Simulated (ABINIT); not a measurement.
# MgTe (F-43m): G0W0 with ABINIT, start to end

Aim: the G0W0 gap of MgTe (F-43m) on LDA, step by step.

Calculated with ABINIT 10.8.3; LDA and many-body steps on it, plane waves.

## 1. The structure

Symmetry: F-43m, No. 216, cubic system. The conventional cell has a = 6.464 Å, b = 6.464 Å, c = 6.464 Å, α = 90.00°, β = 90.00°, γ = 90.00°. Mg has 4 Te at 2.80 Å nearest. Te has 4 Mg at 2.80 Å nearest. Farther neighbours and most contacts between anions are not listed.

The cell and positions are those that the Materials Project relaxed with its own functionals (PBE, PBE+U or r2SCAN), kept fixed. Spin-orbit coupling is left out unless a step names it.

## 2. Ground state

This step: ABINIT 10.8.3; DFT, LDA, plane waves, norm-conserving pseudopotentials.

The ground-state density comes first.

The input, run.abi:

```
acell 3*1.0 Angstrom
rprim 
  0.000000000000 3.231998823900 3.231998823900
  3.231998823900 0.000000000000 3.231998823900
  3.231998823900 3.231998823900 0.000000000000
ntypat 2
znucl 12 52
natom 2
typat 1 2
xred 
  0.000000000000 0.000000000000 0.000000000000
  0.750000000000 0.750000000000 0.750000000000
pp_dirpath "pseudos"
pseudos "Mg.upf, Te.upf"
ecut 39
ngkpt 6 6 6
nshiftk 1
shiftk 0 0 0
kptopt 1
chksymbreak 0
nband 22
occopt 1
tolvrs 1e-10
nstep 60
prtwf 0
optforces 0
optstress 0
indata_prefix "in"
outdata_prefix "out"
tmpdata_prefix "tmp"
```

Run with:

```
$ OMP_NUM_THREADS=1 mpirun -n 4 abinit run.abi > log
```

Numbers of over 12 decimals in the logs are rounded to 6 here.

The log of the run:

```text
.Version 10.8.3 of ABINIT. v10.8.2 released Aug 2026.

 Symmetries : space group F-4 3 m (#216); Bravais cF (face-center cubic)
================================================================================
 Values of the parameters that define the memory need of the present run
     intxc =       0    ionmov =       0      iscf =       7    lmnmax =       6
     lnmax =       6     mgfft =      50  mpssoang =       3    mqgrid =    3001
     natom =       2  nloc_mem =       1    nspden =       1   nspinor =       1
    nsppol =       1      nsym =      24    n1xccc =    2501    ntypat =       2
    occopt =       1   xclevel =       1
-    mband =          22        mffmem =           1         mkmem =           4
       mpw =        5330          nfft =      125000          nkpt =          16
================================================================================
  Rough estimation (10% accuracy) of disk space for files :
================================================================================

--------------------------------------------------------------------------------
------------- Echo of variables that govern the present computation ------------
--------------------------------------------------------------------------------
 -outvars: echo values of preprocessed input variables --------
            acell      1.8897261259E+00  1.8897261259E+00  1.8897261259E+00 Bohr

      chksymbreak           0
             ecut      3.90000000E+01 Hartree
-          fftalg         312

              ixc       -1012
              kpt      0.00000000E+00  0.00000000E+00  0.00000000E+00
                       1.66666667E-01  0.00000000E+00  0.00000000E+00
                       3.33333333E-01  0.00000000E+00  0.00000000E+00
                       5.00000000E-01  0.00000000E+00  0.00000000E+00
                       1.66666667E-01  1.66666667E-01  0.00000000E+00
                       3.33333333E-01  1.66666667E-01  0.00000000E+00
                       5.00000000E-01  1.66666667E-01  0.00000000E+00
                      -3.33333333E-01  1.66666667E-01  0.00000000E+00
                      -1.66666667E-01  1.66666667E-01  0.00000000E+00
   [... 5 further rows ...]
                      -3.33333333E-01  3.33333333E-01  1.66666667E-01
                      -3.33333333E-01  5.00000000E-01  1.66666667E-01
         kptrlatt        6    0    0      0    6    0      0    0    6
          kptrlen      5.18246419E+01
P           mkmem           4
            natom           2
            nband          22
            ngfft          50      50      50
             nkpt          16
            nstep          60
             nsym          24
           ntypat           2
              occ      2.000000  2.000000  2.000000  2.000000  2.000000  2.000000
                       2.000000  2.000000  2.000000  2.000000  2.000000  2.000000
                       2.000000  2.000000  2.000000  2.000000  2.000000  0.000000
                       0.000000  0.000000  0.000000  0.000000
        optforces           0
        optstress           0
            prtwf           0
            rprim      0.0000000000E+00  3.2319988239E+00  3.2319988239E+00
[...]
spgroup         216

           tolvrs      1.00000000E-10

             xred      0.0000000000E+00  0.0000000000E+00  0.0000000000E+00
[...]
znucl       12.00000   52.00000

================================================================================

 chkinp: Checking input parameters for consistency.

================================================================================
== DATASET  1 ==================================================================
-   mpi_nproc: 4, omp_nthreads: 1 (-1 if OMP is not activated)

--- !DatasetInfo
iteration_state: {dtset: 1, }
dimensions: {natom: 2, nkpt: 16, mband: 22, nsppol: 1, nspinor: 1, nspden: 1, mpw: 5330, }
cutoff_energies: {ecut:  39.0, pawecutdg:  -1.0, }
electrons: {nelect:   3.40000000E+01, charge:   0.00000000E+00, occopt:   1.00000000E+00, tsmear:   1.00000000E-02, }

 Real(R)+Recip(G) space primitive vectors, cartesian coordinates (Bohr,Bohr^-1):
 R(1)=  0.0000000  6.1075926  6.1075926  G(1)= -0.0818653  0.0818653  0.0818653
 R(2)=  6.1075926  0.0000000  6.1075926  G(2)=  0.0818653 -0.0818653  0.0818653
 R(3)=  6.1075926  6.1075926  0.0000000  G(3)=  0.0818653  0.0818653 -0.0818653
 Unit cell volume ucvol=  4.5565924E+02 bohr^3
 Angles (23,13,12)=  6.00000000E+01  6.00000000E+01  6.00000000E+01 degrees

 getcut: wavevector=  0.0000  0.0000  0.0000  ngfft=  50  50  50
         ecut(hartree)=     39.000   => boxcut(ratio)=   2.05997

--- Pseudopotential description ------------------------------------------------
- Mg Generated using ONCVPSP code by D. R. Hamann
- 12.00000  10.00000  180309                  znucl, zion, pspdat
12 -1012 1 -1 1510                            pspcod,pspxc,lmax,lloc,mmax
     nproj     2     2     0
  pspatm : epsatm=    9.23542517
         --- l  ekb(1:nproj) -->
[...]
pspatm: atomic psp has been read  and splines computed

- Te Generated using ONCVPSP code by D. R. Hamann
- 52.00000  24.00000  180309                  znucl, zion, pspdat
12 -1012 2 -1 1278                            pspcod,pspxc,lmax,lloc,mmax
     nproj     2     2     2
  pspatm : epsatm=   29.40961451
         --- l  ekb(1:nproj) -->
[...]
2   -3.464597   -1.010459
 pspatm: atomic psp has been read  and splines computed

   1.31393135E+03                                ecore*ucvol(ha*bohr**3)
--------------------------------------------------------------------------------

_setup2: Arith. and geom. avg. npw (full set) are    5302.273    5302.249

================================================================================

--- !BeginCycle
iteration_state: {dtset: 1, }
solver: {iscf: 7, nstep: 60, nline: 4, wfoptalg: 0, }
tolerances: {tolvrs: 1.00E-10, }

     iter   Etot(hartree)      deltaE(h)  residm     vres2
 ETOT  1  -340.00742158463    -3.400E+02 1.092E+00 7.360E+01
 ETOT  2  -340.29266905660    -2.852E-01 9.613E-04 7.858E+00
 ETOT  3  -340.29494460984    -2.276E-03 3.429E-04 1.334E+00
 ETOT  4  -340.29510600826    -1.614E-04 1.135E-04 5.612E-02
 ETOT  5  -340.29511416461    -8.156E-06 1.132E-04 1.623E-02
 ETOT  6  -340.29511696545    -2.801E-06 3.436E-05 7.337E-04
 ETOT  7  -340.29511701690    -5.144E-08 3.971E-05 4.826E-05
 ETOT  8  -340.29511703016    -1.326E-08 1.007E-05 7.235E-07
 ETOT  9  -340.29511703028    -1.182E-10 1.152E-05 8.559E-09
 ETOT 10  -340.29511703026     2.035E-11 2.767E-06 3.978E-10
 ETOT 11  -340.29511703025     3.922E-12 5.199E-06 2.412E-12

 At SCF step   11       vres2   =  2.41E-12 < tolvrs=  1.00E-10 =>converged.

--- !ResultsGS
iteration_state: {dtset: 1, }
comment   : Summary of ground state results
lattice_vectors:
- [  0.0000000,   6.1075926,   6.1075926, ]
- [  6.1075926,   0.0000000,   6.1075926, ]
- [  6.1075926,   6.1075926,   0.0000000, ]
lattice_lengths: [   8.63744,    8.63744,    8.63744, ]
lattice_angles: [ 60.000,  60.000,  60.000, ] # degrees, (23, 13, 12)
lattice_volume:   4.5565924E+02
convergence: {deltae:  3.922E-12, res2:  2.412E-12, residm:  5.199E-06, diffor:  0.000E+00, }
etotal    :  -3.40295117E+02
entropy   :   0.00000000E+00
fermie    :   9.15993920E-02
cartesian_stress_tensor: null
pressure_GPa: null
xred      :
- [  0.0000E+00,   0.0000E+00,   0.0000E+00, Mg]
- [  7.5000E-01,   7.5000E-01,   7.5000E-01, Te]
cartesian_forces: null
force_length_stats: {min: null, max: null, mean: null, }

 Integrated electronic density in atomic spheres:
 ------------------------------------------------
 Atom  Sphere_radius  Integrated_density
    1        2.00000          8.28708116
    2        2.00000         19.97706032
================================================================================

 ----iterations are completed or convergence reached----

 Mean square residual over all n,k,spin=   23.696E-09; max=  51.987E-07
 reduced coordinates (array xred) for    2 atoms
       0.000000000000      0.000000000000      0.000000000000
       0.750000000000      0.750000000000      0.750000000000
 rms dE/dt=  0.0000E+00; max dE/dt=  0.0000E+00; dE/dt below (all hartree)
    1       0.000000000000      0.000000000000      0.000000000000
    2       0.000000000000      0.000000000000      0.000000000000

 cartesian coordinates (angstrom) at end:
    1      0.000000     0.000000     0.000000
    2      4.847998     4.847998     4.847998
 length scales=  1.889726125908  1.889726125908  1.889726125908 bohr
              =  1.000000000000  1.000000000000  1.000000000000 angstroms
 prteigrs : about to open file out_EIG
 Fermi (or HOMO) energy (hartree) =   0.09160   Average Vxc (hartree)=  -0.31611
 Eigenvalues (hartree) for nkpt=  16  k points:
 kpt#   1, nband= 22, wtk=  0.00463, kpt=  0.0000  0.0000  0.0000 (reduced coord)
  -5.69038   -3.85989   -3.85989   -3.85989   -2.64377   -1.44648   -1.44648   -1.44648
  -1.19466   -1.19466   -1.19466   -1.19438   -1.19438   -0.28613    0.09160    0.09160
   0.09160    0.17168    0.29044    0.29044    0.29044    0.40466
 prteigrs : prtvol=0 or 1, do not print more k-points.

--- !EnergyTerms
iteration_state     : {dtset: 1, }
comment             : Components of total free energy in Hartree
kinetic             :  1.28173994624781E+02
hartree             :  1.34805928034872E+02
xc                  : -4.43015974608201E+01
Ewald energy        : -1.42621497803528E+02
psp_core            :  2.88358325378895E+00
local_psp           : -3.85309084592606E+02
non_local_psp       : -3.39264430867389E+01
total_energy        : -3.40295117030252E+02
total_energy_eV     : -9.25990186713148E+03
band_energy         : -6.07684033441151E+01

== END DATASET(S) ==============================================================
================================================================================

 -outvars: echo values of variables after computation  --------
           etotal     -3.4029511703E+02
            nband          22
             nkpt          16
          spgroup         216
 [... the other variables as echoed above ...]

 Calculation completed.
```

Run time: 20 s. Hardware: 4 MPI ranks of Arm Neoverse V1, shared host; peak memory 0.37 GiB.

Numbers from this step:

```
total energy               : -9259.9019 eV
gap                        : 2.179 eV
k of the valence top       : 0, 0, 0
k of the conduction bottom : 0, 0, 0
least direct gap           : 2.179 eV
```

The gap is direct, at Γ.

(Continued in part 2 of 3.)

[Paths, hosts, dates, memory and timing lines, banners, echoed tables and standing remarks are left out of the program output.]

[Logs are printed without paths, hosts, clocks, repeated set-up lines and the standing remarks that a program may print on its own settings, such as how far it seeks lower states.]

[Runs of the session that timed out or met a known fault of the program may be left out.]

[Hosts, paths, dates, database ids (printed as entryN), source tags and the programs' standing remarks are cut or masked in the printed files.]

[G0W0 gaps are taken among the corrected bands and points alone; a level outside them can change the order at an edge.]

[Where the unnamed code stands beside ABINIT at settings called matched, ABINIT's density can come from a denser mesh and the files from another edition; pairs whose starting gaps differed by over 0.03 eV were left out, so agreement reads better than it is.]
